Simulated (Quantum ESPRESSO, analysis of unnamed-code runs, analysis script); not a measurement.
### Where C_Al puts its levels in AlN (P6_3mc) (Quantum ESPRESSO)

The cell holds 72 atoms: 35 Al, 36 N and 1 C. Cell: a = 9.345 Å, b = 9.345 Å, c = 9.978 Å, α = 90.0°, β = 90.0°, γ = 120.0°. It derives from AlN (space group P6_3mc). Nearest the centre at fractional (0.444, 0.556, 0.500): C34 at 0.07 Å, N35 at 1.45 Å, N11 at 1.58 Å, N43 at 1.58 Å, N40 at 1.62 Å, Al33 at 2.99 Å, Al37 at 2.99 Å, Al9 at 3.01 Å.

* method: Quantum ESPRESSO plane-wave DFT, PBEsol, GBRV 1.5 PBEsol potentials; relaxation of all atoms of a defect supercell (and 2 further levels or steps)
* program: Quantum ESPRESSO 7.5 and analysis script
* settings of one run: k points one point (1/4, 1/4, 1/4), cutoff 544.228 eV, 149 bands, valence Al: 3.0, N: 5.0, C: 4.0 e, potential kinds Al: us, N: us, C: us, pp set GBRV 1.5 PBEsol, ecut scale 0.9, cell from relaxed with Quantum ESPRESSO at this level in an earlier run
* cost: 2 runs, 9.8 min in all on 4 MPI ranks of Arm Neoverse N1, shared host (the runs of this entry)
* notes: The program’s warnings: the system is metallic, specify occupations. Limits: one k-point off the zone centre stands for the whole zone; PBEsol makes the gap too small and tends to spread out bound carriers.
* gap of the host: 4.08 eV
* formation energy at charge plus 1, Fermi level at the valence top, the exchanged atoms from their elements: 4.45 eV
* formation energy at charge 0, Fermi level at the valence top, the exchanged atoms from their elements: 8.21 eV

With Quantum ESPRESSO, C_Al has (+1/0) at 3.76 eV from the valence top, in doubt (see the remarks), in a gap of 4.08 eV (charges 0 to +1 were run). The largest correction, 0.224 eV at charge +1, is 0.261 eV from the point charge and -0.037 eV from the shift.

[Hosts, paths, dates, database ids (printed as entryN), source tags and the programs' standing remarks are cut or masked in the printed files.]
